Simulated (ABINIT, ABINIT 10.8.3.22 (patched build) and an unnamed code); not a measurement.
# Do two plane-wave codes agree on CsCaH3 (Pm-3m)?

Wanted: a cross-check of GW on CsCaH3 (Pm-3m) between programs and kinds of potentials.

Program: ABINIT 10.8.3.22 (patched build) and the unnamed code. Level of theory: LDA and many-body steps on it, plane waves. Results are calculated unless marked as measured.

Report form: the programs' logs are mostly left out.

## 1. Starting point

Symmetry: Pm-3m, No. 221, cubic system. The conventional cell has a = 4.621 Å, b = 4.621 Å, c = 4.621 Å, α = 90.00°, β = 90.00°, γ = 90.00°. Nearest to Cs lie 12 H at 3.27 Å. Ca has 6 H at 2.31 Å nearest. Nearest to H lie 2 Ca at 2.31 Å and 8 H at 3.27 Å and 4 Cs at 3.27 Å. Farther neighbours are not listed.

The cell and positions are those that the Materials Project relaxed with its own functionals (PBE, PBE+U or r2SCAN), kept fixed. Spin-orbit coupling is left out unless a step names it.

## 2. Empty states on the mesh, 2×2×2 mesh, 187 bands

This step: ABINIT 10.8.3.22 (patched build); DFT, LDA, plane waves, norm-conserving pseudopotentials.

The sums over transitions need many empty states on a uniform mesh; this step solves for them.

run.abi

```
acell 3*1.0 Angstrom
rprim 
  4.621186000000 0.000000000000 0.000000000000
  0.000000000000 4.621186000000 0.000000000000
  0.000000000000 0.000000000000 4.621186000000
ntypat 3
znucl 55 20 1
natom 5
typat 1 2 3 3 3
xred 
  0.000000000000 0.000000000000 0.000000000000
  0.500000000000 0.500000000000 0.500000000000
  0.500000000000 0.000000000000 0.500000000000
  0.000000000000 0.500000000000 0.500000000000
  0.500000000000 0.500000000000 0.000000000000
pp_dirpath "pseudos"
pseudos "Cs.upf, Ca.upf, H.upf"
ecut 31
ngkpt 2 2 2
nshiftk 1
shiftk 0 0 0
kptopt 1
chksymbreak 0
iscf -2
irdden 1
istwfk *1
nband 187
nbdbuf 16
tolwfr 1e-09
nstep 60
prtvol 0
indata_prefix "in"
outdata_prefix "out"
tmpdata_prefix "tmp"
```

On the command line:

```console
abinit run.abi > log
```

This step gave:

* gap: 2.810 eV
* k of the valence top: 0.5, 0.5, 0
* k of the conduction bottom: 0.5, 0.5, 0
* least direct gap: 2.810 eV
* k points computed: 4
* lowest point of the top converged band, above the valence top: 70.3599 eV

On this mesh the gap is 2.810 eV.

The density comes from a self-consistent run that is not shown.

## 3. Screening, 2×2×2 mesh, 76 bands, screening to 114.3 eV

The RPA dielectric matrix is built and inverted for each q.

This step: RPA screening on LDA, plane waves, norm-conserving pseudopotentials.

Changes to run.abi since step 2:

```diff
@@ -23,10 +23,11 @@
 chksymbreak 0
-iscf -2
-irdden 1
 istwfk *1
-nband 187
-nbdbuf 16
-tolwfr 1e-09
-nstep 60
-prtvol 0
+occopt 1
+irdwfk 1
+optdriver 3
+nband 76
+ecuteps 4.2
+inclvkb 2
+awtr 1
+symchi 1
 indata_prefix "in"
```

On the command line:

```console
abinit run.abi > log
```

This step gave:

- ε∞ with local fields, on this mesh, along the program's q direction: 4.335
- the same without local fields: 4.892
- plasma frequency: 17.53 eV
- plane waves in the screening matrix: 257

Local fields lower ε∞ by 11 %. On a Γ-centred mesh this coarse the value itself is usually too large, while a short band sum pulls it down.

## 4. ABINIT, norm-conserving, Godby-Needs plasmon pole

The self-energy is evaluated for the states that the input lists, and the levels follow from it, in one-shot runs by the linearised quasiparticle equation.

This step: G0W0 on LDA, plane waves, norm-conserving pseudopotentials.

Changes to run.abi since step 3:

```diff
@@ -26,8 +26,17 @@
 irdwfk 1
-optdriver 3
+optdriver 4
 nband 76
+gwcalctyp 0
+ecutsigx 31
+symsigma 1
+nkptgw 2
+kptgw 
+  0.5000000000 0.5000000000 0.0000000000
+  0.0000000000 0.0000000000 0.0000000000
+bdgw 
+  10 14
+  10 14
 ecuteps 4.2
-inclvkb 2
-awtr 1
-symchi 1
+irdscr 1
+ppmodel 1
 indata_prefix "in"
```

On the command line:

```console
abinit run.abi > log
```

Numbers from this step:

```
G0W0 gap on the points computed              : 5.088 eV
starting gap on the mesh                     : 2.810 eV
k of the valence top                         : 0.5, 0.5, 0
k of the conduction bottom                   : 0.5, 0.5, 0
Z at the valence top                         : 0.781
Z at the conduction bottom                   : 0.82
least direct G0W0 gap on the computed points : 5.088 eV
```

The gap on the mesh goes from 2.81 eV to 5.09 eV, a correction of +2.28 eV.

## 5. Screening, 2×2×2 mesh, 76 bands, screening to 114.3 eV

This step: RPA screening on LDA, plane waves, norm-conserving pseudopotentials.

Changes to run.abi since step 4:

```diff
@@ -26,17 +26,14 @@
 irdwfk 1
-optdriver 4
+optdriver 3
 nband 76
-gwcalctyp 0
-ecutsigx 31
-symsigma 1
-nkptgw 2
-kptgw 
-  0.5000000000 0.5000000000 0.0000000000
-  0.0000000000 0.0000000000 0.0000000000
-bdgw 
-  10 14
-  10 14
 ecuteps 4.2
-irdscr 1
-ppmodel 1
+inclvkb 2
+awtr 1
+symchi 1
+gwcalctyp 2
+nfreqre 16
+freqremax 40 eV
+nfreqim 8
+spmeth 1
+nomegasf 120
 indata_prefix "in"
```

On the command line:

```console
abinit run.abi > log
```

This step gave:

- ε∞ with local fields, on this mesh, along the program's q direction: 4.350
- the same without local fields: 4.911
- plasma frequency: 17.53 eV
- plane waves in the screening matrix: 257

## 6. ABINIT, norm-conserving, contour deformation

This step: G0W0 on LDA, plane waves, norm-conserving pseudopotentials.

Changes to run.abi since step 5:

```diff
@@ -26,14 +26,16 @@
 irdwfk 1
-optdriver 3
+optdriver 4
 nband 76
+gwcalctyp 2
+ecutsigx 31
+symsigma 1
+nkptgw 2
+kptgw 
+  0.5000000000 0.5000000000 0.0000000000
+  0.0000000000 0.0000000000 0.0000000000
+bdgw 
+  10 14
+  10 14
 ecuteps 4.2
-inclvkb 2
-awtr 1
-symchi 1
-gwcalctyp 2
-nfreqre 16
-freqremax 40 eV
-nfreqim 8
-spmeth 1
-nomegasf 120
+irdscr 1
 indata_prefix "in"
```

On the command line:

```console
abinit run.abi > log
```

Numbers from this step:

```
G0W0 gap on the points computed              : 4.943 eV
starting gap on the mesh                     : 2.810 eV
k of the valence top                         : 0.5, 0.5, 0
k of the conduction bottom                   : 0.5, 0.5, 0
Z at the valence top                         : 0.731
Z at the conduction bottom                   : 0.773
least direct G0W0 gap on the computed points : 4.943 eV
```

Against G0W0 in ABINIT (2×2×2 mesh, 76 bands, screening to 114.3 eV, Godby-Needs plasmon pole), the gap moves by −0.145 eV.

## 7. The unnamed code, norm-conserving, Godby-Needs plasmon pole

This step: unnamed code; G0W0 on LDA, plane waves, norm-conserving pseudopotentials.

G0W0 replaces the xc potential by the self-energy, built once from these orbitals. Only a window of levels is corrected, while the sums run over the empty bands that the input names.

input.yaml

```yaml
crystal:
  lattice:
    - [4.621186, 0.0, 0.0]
    - [0.0, 4.621186, 0.0]
    - [0.0, 0.0, 4.621186]
  atoms:
    - { symbol: Cs, position: [0.0, 0.0, 0.0] }
    - { symbol: Ca, position: [0.5, 0.5, 0.5] }
    - { symbol: H, position: [0.5, 0.0, 0.5] }
    - { symbol: H, position: [0.0, 0.5, 0.5] }
    - { symbol: H, position: [0.5, 0.5, 0.0] }
kpoints:
  mp_grid: { grid: [2, 2, 2] }
hamiltonian:
  xc: lda
  pseudopotentials: { kind: nc, accuracy: standard }
scf:
  occupations: { method: fixed }
gw:
  n_empty_bands: 65
  ecut_chi: 114.29
  qp_bands: [v2, c2]
  qp_kpoints: [[0.5, 0.5, 0.0], [0.0, 0.0, 0.0]]
  screening: { model: godby_needs }
  pair_densities: pseudo
  plasmon_pole_fit_frequency: 17.5323
basis:
  ecutwfc: 843.55
```

On the command line:

```console
dft run input.yaml --threads 1 --pin off --max-ram 1382MiB --backend cpu --events-out ev --progress --plain --runs-dir out
```

Elapsed: 7.6 s, on 1 thread; peak memory 0.3 GiB.

This step gave:

```yaml
g0w0_gap_on_the_points_computed: 5.072 eV
starting_gap_on_the_mesh: 2.787 eV
z_at_the_valence_top: 0.7705
z_at_the_conduction_bottom: 0.8113
k_of_the_valence_top: 0, -0.5, -0.5
k_of_the_conduction_bottom: 0, -0.5, -0.5
gap_by_the_linearised_equation: 5.097 eV
```

Against G0W0 in ABINIT (2×2×2 mesh, 76 bands, screening to 114.3 eV, Godby-Needs plasmon pole), the gap moves by −0.016 eV.

## 8. The unnamed code, PAW, contour deformation

This step: G0W0 on LDA, plane waves, PAW.

input.yaml, the sections that differ from step 7:

```yaml
hamiltonian:
  xc: lda
gw:
  n_empty_bands: 65
  ecut_chi: 114.29
  qp_bands: [v2, c2]
  qp_kpoints: [[0.5, 0.5, 0.0], [0.0, 0.0, 0.0]]
  screening: { model: contour_deformation }
# crystal, kpoints, scf: as in step 7
# basis: removed
```

It took 4.1 s on 1 thread; peak memory 0.3 GiB.

This step gave:

* G0W0 gap on the points computed: 5.000 eV
* starting gap on the mesh: 2.787 eV
* Z at the valence top: 0.7424
* Z at the conduction bottom: 0.7847
* k of the valence top: 0, -0.5, -0.5
* k of the conduction bottom: 0, -0.5, -0.5
* gap by the linearised equation: 5.070 eV

Against G0W0 in ABINIT (2×2×2 mesh, 76 bands, screening to 114.3 eV, contour deformation), the gap moves by +0.057 eV.

## 9. The unnamed code, norm-conserving, contour deformation

This step: G0W0 on LDA, plane waves, norm-conserving pseudopotentials.

Changes to input.yaml since step 8:

```diff
@@ -15,2 +15,3 @@
   xc: lda
+  pseudopotentials: { kind: nc, accuracy: standard }
 scf:
@@ -23 +24,4 @@
   screening: { model: contour_deformation }
+  pair_densities: pseudo
+basis:
+  ecutwfc: 843.55
```

Wall time 7.3 s (1 thread); peak memory 0.3 GiB.

This step gave:

* G0W0 gap on the points computed: 4.961 eV
* starting gap on the mesh: 2.787 eV
* k of the valence top: 0, -0.5, -0.5
* k of the conduction bottom: 0, -0.5, -0.5
* gap by the linearised equation: 5.026 eV

Against G0W0 in ABINIT (2×2×2 mesh, 76 bands, screening to 114.3 eV, contour deformation), the gap moves by +0.018 eV.

## 10. Side by side

Times are wall times on the hardware named with each run, good to a factor of about two.

| run | mesh | bands | screening cutoff (eV) | DFT gap (eV) | gap on the mesh (eV) | direct (eV) | ε∞ used | time |
| --- | --- | --- | --- | --- | --- | --- | --- | --- |
| ABINIT, norm-conserving, Godby-Needs plasmon pole | 2×2×2 | 76 | 114.3 | 2.810 | 5.088 | 5.088 | 4.33 | - |
| ABINIT, norm-conserving, contour deformation | 2×2×2 | 76 | 114.3 | 2.810 | 4.943 | 4.943 | 4.35 | - |
| unnamed code, norm-conserving, Godby-Needs plasmon pole | 2×2×2 | 76 | 114.29 | 2.787 | 5.072 | - | 4.38 | 7.6 s |
| unnamed code, PAW, contour deformation | 2×2×2 | 76 | 114.29 | 2.787 | 5.000 | - | 4.38 | 4.1 s |
| unnamed code, norm-conserving, contour deformation | 2×2×2 | 76 | 114.29 | 2.787 | 4.961 | - | 4.38 | 7.3 s |

## 11. Results

```
ABINIT, norm-conserving, Godby-Needs plasmon pole : 5.088 eV
ABINIT, norm-conserving, contour deformation      : 4.943 eV
unnamed code, norm-conserving, Godby-Needs plasmon pole : 5.072 eV
unnamed code, PAW, contour deformation                  : 5.000 eV
unnamed code, norm-conserving, contour deformation      : 4.961 eV
known limits                                      : not at the basis limit; no spin-orbit coupling; coarse k mesh
```

What this shows: unnamed code, norm-conserving, Godby-Needs plasmon pole lies −0.016 eV from ABINIT, norm-conserving, Godby-Needs plasmon pole; the starts differ by −0.023 eV and the shifts by +0.007 eV. The unnamed code solves the quasiparticle equation for its root while ABINIT linearises it; linearised, the unnamed code gives 5.097 eV, +0.009 eV from ABINIT. The unnamed code, PAW, contour deformation lies +0.057 eV from ABINIT, norm-conserving, contour deformation; the starts differ by −0.023 eV and the shifts by +0.081 eV. The unnamed code solves the quasiparticle equation for its root while ABINIT linearises it; linearised, the unnamed code gives 5.070 eV, +0.127 eV from ABINIT. The unnamed code, norm-conserving, contour deformation lies +0.018 eV from ABINIT, norm-conserving, contour deformation; the starts differ by −0.023 eV and the shifts by +0.041 eV. The unnamed code solves the quasiparticle equation for its root while ABINIT linearises it; linearised, the unnamed code gives 5.026 eV, +0.083 eV from ABINIT. Rows with PAW differ in potentials and in the treatment of core-valence exchange; only pairs with norm-conserving files and the same frequency model test the programs themselves. The unnamed code builds its density on the GW mesh itself and its time holds the whole chain; ABINIT read a density from a denser mesh. Bands and cutoff are finite, so the gap is not at the basis limit. The miss can reach some tenths of an eV and take either sign; the mesh is an error of its own. In the G0W0 runs levels were corrected at 2 k points alone, so a gap called «on the mesh» is the least over those, and an edge elsewhere would be missed. The 2×2×2 mesh is coarse for this cell (its supercell is 9 Å along the shortest edge). The RPA ε∞ on it, from the LDA start, is 4.38; such meshes misread the long-range screening, most where the gap is narrow. This is the ideal cubic cell; many perovskites, halides above all, are cubic only on average, and local tilts or off-centring can widen the gap. The many-body steps are scalar-relativistic: spin-orbit coupling is not in them.

[Paths, hosts, dates, memory and timing lines, banners, echoed tables and standing remarks are left out of the program output.]

[Logs are printed without paths, hosts, clocks, repeated set-up lines and the standing remarks that a program may print on its own settings, such as how far it seeks lower states.]

[Runs of the session that timed out or met a known fault of the program may be left out.]

[Hosts, paths, dates, database ids (printed as entryN), source tags and the programs' standing remarks are cut or masked in the printed files.]

[G0W0 gaps are taken among the corrected bands and points alone; a level outside them can change the order at an edge.]

[Where the unnamed code stands beside ABINIT at settings called matched, ABINIT's density can come from a denser mesh and the files from another edition; pairs whose starting gaps differed by over 0.03 eV were left out, so agreement reads better than it is.]
